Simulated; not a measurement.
# Mg_B in BP (F-43m), charge 0, part 2 of 3

One charge state (0) of a substitutional impurity in BP (F-43m), run in a cell of 64 host atoms with 1 B taken out and 1 Mg put in.

Plane-wave PAW DFT, r2SCAN; relaxation and single points of a defect supercell.

So far: Starting point; Geometry, r2SCAN.

### 3. Single point

Level of this step: plane-wave PAW DFT, r2SCAN; single point of a neutral defect supercell on the structure relaxed with r2SCAN.

The relaxed structure is kept and the sampling changed to a 2×2×2 shifted mesh. This run also reports how far each state near the gap is spread, and the spin density at the nuclei.

The sampling is now a 2×2×2 shifted mesh.

File q0_M1.point/input.yaml:

```yaml
crystal:
  checkpoint: "../q0_M1.relax_smeared.run"
  host: checkpoint
basis:
  ecutwfc: 500
  xc_grid: 2
hamiltonian:
  xc: r2scan
kpoints:
  mp_grid: { grid: [2, 2, 2], shift: [0.5, 0.5, 0.5] }
magnetization:
  spin_polarized: true
  initial_magnetization: 1
  spin_locking: { lock_magnetization: hard }
scf:
  occupations: { method: fermi_dirac, width: 0.01 }
  max_iter: 100
output:
  forces: true
  eigenvalues: true
  charged_corrections:
    epsilon: 9.31
    static_epsilon: 9.42
    defect_position: [0.5, 0.5, 0.5]
  eigenstates: { localisation: true }
  populations: true
  efg: {}
  band_densities: [{ bands: [v1, v1] }, { bands: [c1, c1] }]
  write_density: true
  write_potential: true
  volumetric_format: npy
  elf: true
checkpoint:
  read: "../q0_M1.relax_smeared.run"
  write: "../q0_M1.point.run"
  compress: false
  write_wavefunctions: false
  write_every: 100000
```

Launch:

```console
$ dft run input.yaml --threads 4 --pin off --max-ram 9420MiB --backend cpu --events-out ev --progress --plain --runs-dir out
```

Numbers of over 12 decimals in the logs are rounded to 6 here.

Log:

```text
[...]
crystal.checkpoint: the structure is that of <dir>, a `relax` run, at its step 10: its result, under r2scan at a charge of 0 e; 64 atoms read, 0 with a starting moment; crystal.structure_sha256 for this input is
[...]
Crystal: 64 atoms, lattice volume = 746.904 Å³
Basis set: ecut = 500 eV, 18949 PW (Γ), exchange–correlation on 144×144×144 points (8 copies of the dense FFT grid, shifted against one another)
Bands: 196, of which v1, the nominal top of the filled ones, is band 132 counted from 1 (131 counted from 0)
Symmetry: 1 space group operations
[...]
k-points: 4 of 8 (time reversal used)
[...]
Stability of the state it starts from, as read at its close in the collinear treatment: not read, because the mixer in use, unlike msr1, does not test its closes by its own steps (another_mixer); its run was given moments
Starting moments: Σ|m| = 1 μB on 64 of 64 sites; this step starts from the density that it was given
[...]
SCF iter   1: F=—  HF=-31099.276284 eV  |F-HF|=—  |Δ(HF+E_count)|=         —  Δρ=2.08e-3 (↑1.70e-3 ↓2.08e-3)  dr2=1.12e-1  dr2_τ=1.42e-3  dr2_m=3.60e-3  M=1.000 μB ∫|m|=1.100 μB  β_m=1.20  ethr=4.35e-5  ⟨swp⟩=5.4  Hψ=11453  notcnv=0
[...]
spin=Collinear: Resta preconditioning applied to the charge; magnetization (m = ρ↑ − ρ↓) channel mixes plain (no charge-response kernel on spin).
SCF iter   2: F=—  HF=-31099.270309 eV  |F-HF|=—  |Δ(HF+E_count)|=   5.97e-3  Δρ=1.29e-3 (↑1.27e-3 ↓1.29e-3)  dr2=5.80e-2  dr2_τ=9.29e-5  dr2_m=6.54e-5  M=1.000 μB ∫|m|=1.070 μB  β_m=1.20  ethr=4.28e-5  ⟨swp⟩=2.0  Hψ=2101  notcnv=0  κ⁻¹=1.0e0(r=1)
[...]
SCF iter  14: F=-31099.258625 eV  HF=-31099.258625 eV  |F-HF|=1.65e-9  |Δ(HF+E_count)|=  6.66e-10  Δρ=3.00e-7 (↑2.80e-7 ↓3.00e-7)  dr2=3.11e-9  dr2_τ=7.64e-11  dr2_m=3.60e-11  M=1.000 μB ∫|m|=1.063 μB  ethr=2.48e-12  ⟨swp⟩=8.2  Hψ=7288  notcnv=0
SCF 1 converged in 14 iterations: F = -31099.258625 eV  dr2 = 3.11e-9
[...]
this state was not tested for a lower state beside it, because the mixer in use, unlike msr1, does not test its closes by its own steps (another_mixer; see scf.mixing.algorithm and scf.lower_state_search)
SCF converged after 14 iterations
Magnetization: 1.0000 μB (132.0000 up, 131.0000 down)
Absolute magnetization: 1.0646 μB (∫|ρ↑−ρ↓|, with the PAW one-centre terms)
[...]
Per-site moments (μB) at R_I (Å): [(0.00337541, 0.810476), (0.00150783, 0.808424), (0.00151395, 0.808407), [... 61 left out ...]
Free energy (F): -31099.258625 eV
[...]
Internal energy: -31099.252395 eV  (E = F + TS)
E sigma→0 (E₀):  -31099.255510 eV
Entropy (-TS):   -0.006230 eV (-0.097 meV/atom)
Fermi energy:    9.414500 (↑ 10.258723, ↓ 9.414500) eV
[...]
--- Forces (eV/Å), atoms counted from 1 ---
  atom   1  B      0.05790656    -0.05797030    -0.05911312
  atom   2  B      0.08114010    -0.04120297    -0.08317011
  [... 5 atoms left out ...]
  atom   8  P     -0.01900427     0.15243834     0.01977005
  [... 18 atoms left out ...]
  atom  27  B      0.12351490    -0.12111422    -0.04576426
  [... 3 atoms left out ...]
  atom  31  P     -0.02319110     0.01756183     0.14477647
  [... 10 atoms left out ...]
  atom  42  B      0.04838276    -0.12114729    -0.12442868
  [... 3 atoms left out ...]
  atom  46  P     -0.14670890     0.01735326     0.02630816
  [... 3 atoms left out ...]
  atom  50  B     -0.00608728    -0.09964209    -0.09837051
  atom  51  B      0.09965071    -0.09887937     0.00803831
  [... 1 atom left out ...]
  atom  53  P     -0.16527236     0.15903025     0.16463921
  [... 3 atoms left out ...]
  atom  57  Mg     0.07580362    -0.06585699    -0.07563588
  [... 2 atoms left out ...]
  atom  60  B      0.10260639     0.00352586    -0.10187516
  [... 4 atoms left out ...]
  max |Σ_I F_I| component: 1.49e-3 eV/Å
--- PAW observables at the nuclei: V_zz in 10²¹ V/m², potentials from the cell's mean, atoms counted from 1 ---
  [... 14 lines on atoms farther from the defect left out ...]
  atom   8  P  V_zz =    -8.332854   η = 0.0813   by run symmetry: allowed
            electrostatic potential = -1496.524535 V   contact ρ = 15990.110004 e/Å³   contact ρ_s (e/Å³): all electrons +0.137381, valence +0.081220
  [... 36 lines on atoms farther from the defect left out ...]
  atom  27  B  V_zz =    -0.084152   η = 0.4359   by run symmetry: allowed
[...]
atom  31  P  V_zz =    -8.417677   η = 0.0791   by run symmetry: allowed
[...]
atom  42  B  V_zz =    -0.083130   η = 0.4628   by run symmetry: allowed
[...]
atom  46  P  V_zz =    -8.391822   η = 0.0801   by run symmetry: allowed
[...]
atom  50  B  V_zz =    +0.090195   η = 0.3508   by run symmetry: allowed
[...]
atom  51  B  V_zz =    +0.089678   η = 0.3400   by run symmetry: allowed
[...]
atom  53  P  V_zz =    -4.044178   η = 0.0019   by run symmetry: allowed
[...]
atom  57  Mg V_zz =    +1.353785   η = 0.0113   by run symmetry: allowed
[...]
atom  60  B  V_zz =    +0.092330   η = 0.3653   by run symmetry: allowed
[...]
--- Band table (eV; the first three rows and the last of 8) ---
[...]
[... further k-points left out ...]
--- Löwdin populations: 64 sites ---
  site symbol       q [e]    m [muB]
     0      B      3.6852     0.0048
     1      B      3.6859     0.0024
  [... 5 atoms left out ...]
     7      P      4.8100     0.0775
  [... 18 atoms left out ...]
    26      B      3.6904     0.0169
  [... 3 atoms left out ...]
    30      P      4.8120     0.0733
  [... 10 atoms left out ...]
    41      B      3.6903     0.0169
  [... 3 atoms left out ...]
    45      P      4.8114     0.0743
  [... 3 atoms left out ...]
    49      B      3.6938     0.0119
    50      B      3.6938     0.0118
  [... 1 atom left out ...]
    52      P      4.7017     0.2410
  [... 3 atoms left out ...]
    56     Mg      8.5578    -0.0010
  [... 2 atoms left out ...]
    59      B      3.6937     0.0121
  [... 4 atoms left out ...]
  spilling = 0.008543 (of n_electrons = 263.000000)
--- Band densities, each state counted as filled ---
  window                                       electrons  max residual (eV)  cut levels
  bands: [v1, v1]                    1.000000 + 1.000000             1.3e-4           2
  bands: [c1, c1]                    1.000000 + 1.000000             9.4e-5           2
```

Elapsed: 6.3 min, on 4 threads of Arm Neoverse N1, shared host; peak memory 4.2 GiB; 25 min of CPU time.

In the SCF lines HF is the Harris–Foulkes energy and dr2 the Hartree energy of the density residual, in eV; the loop may stop once dr2 is under the threshold and the program's other checks hold. Hψ counts applications of the Hamiltonian.

Under r2SCAN at a 2×2×2 shifted mesh the largest force component on this structure is 0.23 eV/Å, so it isn't at rest in these settings.

States next to the filling edge at the first k-point, on the run's own zero (eigenstates.tsv). The participation number counts the atoms that a state is spread over, of 64; bands count from 0.

```
spin  band  energy (eV)  occupation  participation  largest share on  share
down   125        7.935        1.00           44.0                B1   0.06
down   126        8.098        1.00           54.1               B17   0.03
down   127        8.518        1.00           50.8               P31   0.04
down   128        8.591        1.00           49.6               P53   0.05
down   129        8.673        1.00            9.1                P8   0.29
down   130        9.399        0.83           16.7               P31   0.15
down   131        9.539        0.00           17.0               P53   0.19
down   132       11.229        0.00           59.7                B4   0.03
down   133       11.250        0.00           60.2                P5   0.02
down   134       11.334        0.00           60.7               P64   0.03
down   135       11.784        0.00           60.2               P16   0.02
  up   126        8.071        1.00           54.3                B9   0.03
  up   127        8.487        1.00           49.4               P31   0.04
  up   128        8.505        1.00           39.2               P53   0.07
  up   129        8.549        1.00           11.3                P8   0.26
  up   130        9.303        1.00           24.8               P53   0.14
  up   131        9.304        1.00           18.4               P31   0.14
  up   132       11.211        0.00           59.7                B4   0.03
  up   133       11.237        0.00           60.3                P5   0.02
  up   134       11.312        0.00           60.8               P64   0.03
  up   135       11.760        0.00           60.2               B50   0.02
  up   136       11.789        0.00           62.1                P8   0.02
```

Valence electrons by atom (Löwdin), nearest atoms first, with the excess over far atoms of the same element, which can also hold differences between inequivalent host sites (the log counts sites from 0):

```
atom  distance from the centre (Å)  electrons  excess
Mg57                          0.01      8.558       -
 P46                          2.26      4.811   0.587
 P31                          2.27      4.812   0.588
  P8                          2.28      4.810   0.586
 P53                          2.32      4.702   0.478
 B60                          3.26      3.694  -0.003
 B51                          3.26      3.694  -0.003
 B50                          3.26      3.694  -0.003
```

The largest moments in the atoms' spheres: P53 0.07, Mg57 0.03, P8 0.03, P46 0.02, P31 0.02, B17 0.02 μB.

Contact couplings A = (2/3) μ0 ge μB gN μN ρs / (2S h), for each element's most abundant magnetic isotope:

```
atom  isotope  distance from the centre (Å)  contact spin density (e/Å³)  A (MHz)
 P53      31P                          2.32                        0.475    127.6
  P8      31P                          2.28                        0.137     36.9
 P46      31P                          2.26                        0.131     35.2
 P31      31P                          2.27                        0.129     34.7
 P56      31P                          4.98                        0.106     28.5
 P55      31P                          4.98                        0.106     28.4
 P54      31P                          4.99                        0.106     28.4
  P7      31P                          4.98                       0.0254      6.8
  P6      31P                          4.98                       0.0253      6.8
  P5      31P                          4.97                       0.0250      6.7
```

Spin density in the ac plane at fractional y = 0.500, through the centre, with atoms of B and Mg within 0.45 Å of it.

Values in units of 1e-2 e/Å³, 13 rows by 16 columns, each cell a mean:
```
1.1 0.7 0.1 0.0 0.0 0.0 0.0 0.0 0.0 0.0 0.0 0.0 0.0 0.0 0.2 0.4
0.3 0.1 0.1 0.4 0.2 0.0 0.0 0.0 0.0 0.0 0.0 0.0 0.2 0.2 0.1 0.1
0.0 0.1 0.6 1.1 0.3 0.1 0.0 0.0 0.0 0.0 0.0 0.1 0.3 0.3 0.1 0.0
0.0 0.0 0.2 0.3 0.6 0.3 0.0 0.0 0.1 0.1 0.0 0.1 0.2 0.2 0.1 0.0
0.0 0.0 0.0 0.1 0.1 0.0 0.3 0.4 0.4 0.5 0.2 0.0 0.1 0.1 0.1 0.0
0.0 0.0 0.0 0.0 0.0 0.2 0.5 0.4 0.4 0.4 0.3 0.0 0.0 0.0 0.0 0.0
0.0 0.0 0.0 0.0 0.0 0.3 0.4 0.6 0.6 0.4 0.4 0.1 0.0 0.0 0.0 0.0
0.0 0.0 0.0 0.0 0.0 0.3 0.6 0.3 0.5 1.5 1.0 0.1 0.0 0.1 0.0 0.0
0.0 0.0 0.0 0.1 0.0 0.1 0.2 0.2 0.4 0.7 0.2 0.0 0.2 0.1 0.0 0.0
0.0 0.0 0.2 0.2 0.2 0.1 0.0 0.0 0.0 0.0 0.0 0.4 0.4 0.5 0.2 0.0
0.0 0.1 0.3 0.4 0.2 0.2 0.1 0.0 0.0 0.0 0.1 0.1 1.1 1.5 0.4 0.0
0.4 0.1 0.1 0.1 0.1 0.1 0.0 0.0 0.0 0.0 0.0 0.0 0.3 0.4 0.1 0.4
0.6 0.4 0.1 0.0 0.0 0.0 0.0 0.0 0.0 0.0 0.0 0.0 0.0 0.0 0.4 1.2
```
Columns run along a (9.1 Å), rows up along c (9.1 Å). Atoms in or near the plane, at fractional coordinates: B at (0.00, 0.00), B at (0.24, 0.24), B at (0.00, 0.50), B at (0.24, 0.75), B at (0.50, 0.00), B at (0.75, 0.25), Mg at (0.50, 0.50), B at (0.75, 0.76).

ELF in the ac plane at fractional y = 0.500, through the centre, with atoms of B and Mg within 0.45 Å of it. It is the smooth field of the valence electrons, not physical close to the nuclei.

Values, 13 rows by 16 columns, each cell a mean:
```
0.38 0.66 0.38 0.12 0.09 0.27 0.64 0.52 0.38 0.67 0.39 0.12 0.09 0.27 0.63 0.52
0.45 0.55 0.61 0.56 0.49 0.58 0.58 0.52 0.47 0.57 0.58 0.53 0.51 0.62 0.57 0.51
0.07 0.29 0.67 0.46 0.36 0.68 0.39 0.11 0.07 0.26 0.63 0.50 0.33 0.69 0.45 0.11
0.05 0.24 0.61 0.39 0.27 0.57 0.29 0.08 0.05 0.19 0.51 0.41 0.26 0.62 0.38 0.08
0.35 0.49 0.63 0.60 0.49 0.56 0.58 0.26 0.16 0.52 0.59 0.51 0.53 0.64 0.53 0.40
0.50 0.71 0.45 0.18 0.12 0.34 0.35 0.20 0.23 0.26 0.47 0.18 0.13 0.33 0.65 0.60
0.14 0.59 0.34 0.06 0.04 0.14 0.11 0.34 0.33 0.16 0.16 0.06 0.04 0.20 0.58 0.31
0.58 0.69 0.49 0.27 0.19 0.43 0.50 0.19 0.16 0.30 0.47 0.24 0.22 0.41 0.65 0.65
0.22 0.40 0.66 0.64 0.54 0.59 0.52 0.27 0.14 0.40 0.57 0.57 0.58 0.70 0.49 0.27
0.03 0.22 0.59 0.27 0.18 0.56 0.28 0.06 0.04 0.17 0.52 0.32 0.13 0.58 0.36 0.06
0.14 0.35 0.71 0.60 0.50 0.70 0.44 0.18 0.14 0.33 0.66 0.61 0.49 0.73 0.47 0.18
0.56 0.63 0.55 0.44 0.36 0.48 0.62 0.61 0.56 0.66 0.53 0.40 0.37 0.50 0.61 0.60
0.24 0.63 0.35 0.08 0.05 0.22 0.60 0.38 0.23 0.63 0.36 0.08 0.05 0.22 0.59 0.38
```
Columns run along a (9.1 Å), rows up along c (9.1 Å). Atoms in or near the plane, at fractional coordinates: B at (0.00, 0.00), B at (0.24, 0.24), B at (0.00, 0.50), B at (0.24, 0.75), B at (0.50, 0.00), B at (0.75, 0.25), Mg at (0.50, 0.50), B at (0.75, 0.76).

Electrostatic potential energy in the ac plane at fractional y = 0.500, through the centre, with atoms of B and Mg within 0.45 Å of it. With pseudopotentials it is smooth inside the atoms' cores, unlike the true potential.

Ten even steps from '_' (-49 eV) to '@' (12 eV), each cell a mean:
```
__==%%@@@@@@@@@@@@@@%%==__::##@@@@@@@@@@@@@@@@##::
**%%@@@@@@@@@@@@@@@@@@%%**##%%@@@@@@@@@@@@@@@@%%##
@@@@@@@@@@@@@@@@@@@@@@@@@@@@@@@@@@@@@@@@@@@@@@@@@@
@@@@@@@@@@%%%%%%@@@@@@@@@@@@@@@@@@@@%%%%%%@@@@@@@@
@@@@@@@@%%==::++%%@@@@@@@@@@@@@@@@##----**@@@@@@@@
@@@@@@@@##..__::##@@@@@@@@@@@@@@@@++____==%%@@@@@@
@@@@@@@@##--..==%%@@@@@@@@@@@@@@@@##::..++%%@@@@@@
@@@@@@@@@@####%%@@@@@@@@@@@@@@@@@@@@####%%@@@@@@@@
@@@@@@@@@@@@@@@@@@@@@@@@@@@@@@@@@@@@@@@@@@@@@@@@@@
%%@@@@@@@@@@@@@@@@@@@@%%##%%%%@@@@@@@@@@@@@@@@@@%%
--**%%@@@@@@@@@@@@@@%%++::--##@@@@@@@@@@@@@@@@%%==
__--%%@@@@@@@@@@@@@@##::____++%%@@@@@@@@@@@@@@**__
__==%%@@@@@@@@@@@@@@%%--____++%%@@@@@@@@@@@@@@##::
**%%@@@@@@@@@@@@@@@@%%##++**%%@@@@@@@@@@@@@@@@%%##
@@@@@@@@@@@@@@@@@@@@@@@@%%%%@@@@@@@@@@@@@@@@@@@@@@
@@@@@@@@@@@@%%@@@@@@@@@@@@@@@@@@@@@@%%%%@@@@@@@@@@
@@@@@@@@%%++==**@@@@@@@@@@@@@@@@@@%%====##@@@@@@@@
@@@@@@@@##..__--%%@@@@@@@@@@@@@@@@++____==%%@@@@@@
@@@@@@@@##::__--%%@@@@@@@@@@@@@@@@**....++%%@@@@@@
@@@@@@@@%%##++##@@@@@@@@@@@@@@@@@@%%****%%@@@@@@@@
@@@@@@@@@@@@@@@@@@@@@@@@@@@@@@@@@@@@@@@@@@@@@@@@@@
%%@@@@@@@@@@@@@@@@@@@@@@%%%%@@@@@@@@@@@@@@@@@@@@%%
--**%%@@@@@@@@@@@@@@@@**--==%%@@@@@@@@@@@@@@@@%%==
__--%%@@@@@@@@@@@@@@%%--____**@@@@@@@@@@@@@@@@**__
```
Columns run along a (9.1 Å; values clipped at the 3rd and 97th percentile), rows up along c (9.1 Å). Atoms in or near the plane, at fractional coordinates: B at (0.00, 0.00), B at (0.24, 0.24), B at (0.00, 0.50), B at (0.24, 0.75), B at (0.50, 0.00), B at (0.75, 0.25), Mg at (0.50, 0.50), B at (0.75, 0.76).

(Part 2 of 3 ends here.)

[Logs are printed without paths, hosts, clocks, repeated set-up lines and the standing remarks that a program may print on its own settings, such as how far it seeks lower states.]

[Hosts, paths, dates, database ids (printed as entryN), source tags and the programs' standing remarks are cut or masked in the printed files.]

[A defect's name tells the site on which it was built; relaxed atoms can leave that site.]

[For some hosts the program warned that the k-mesh of the response run may be too coarse for force constants and the static dielectric constant; such warnings are not shown here.]
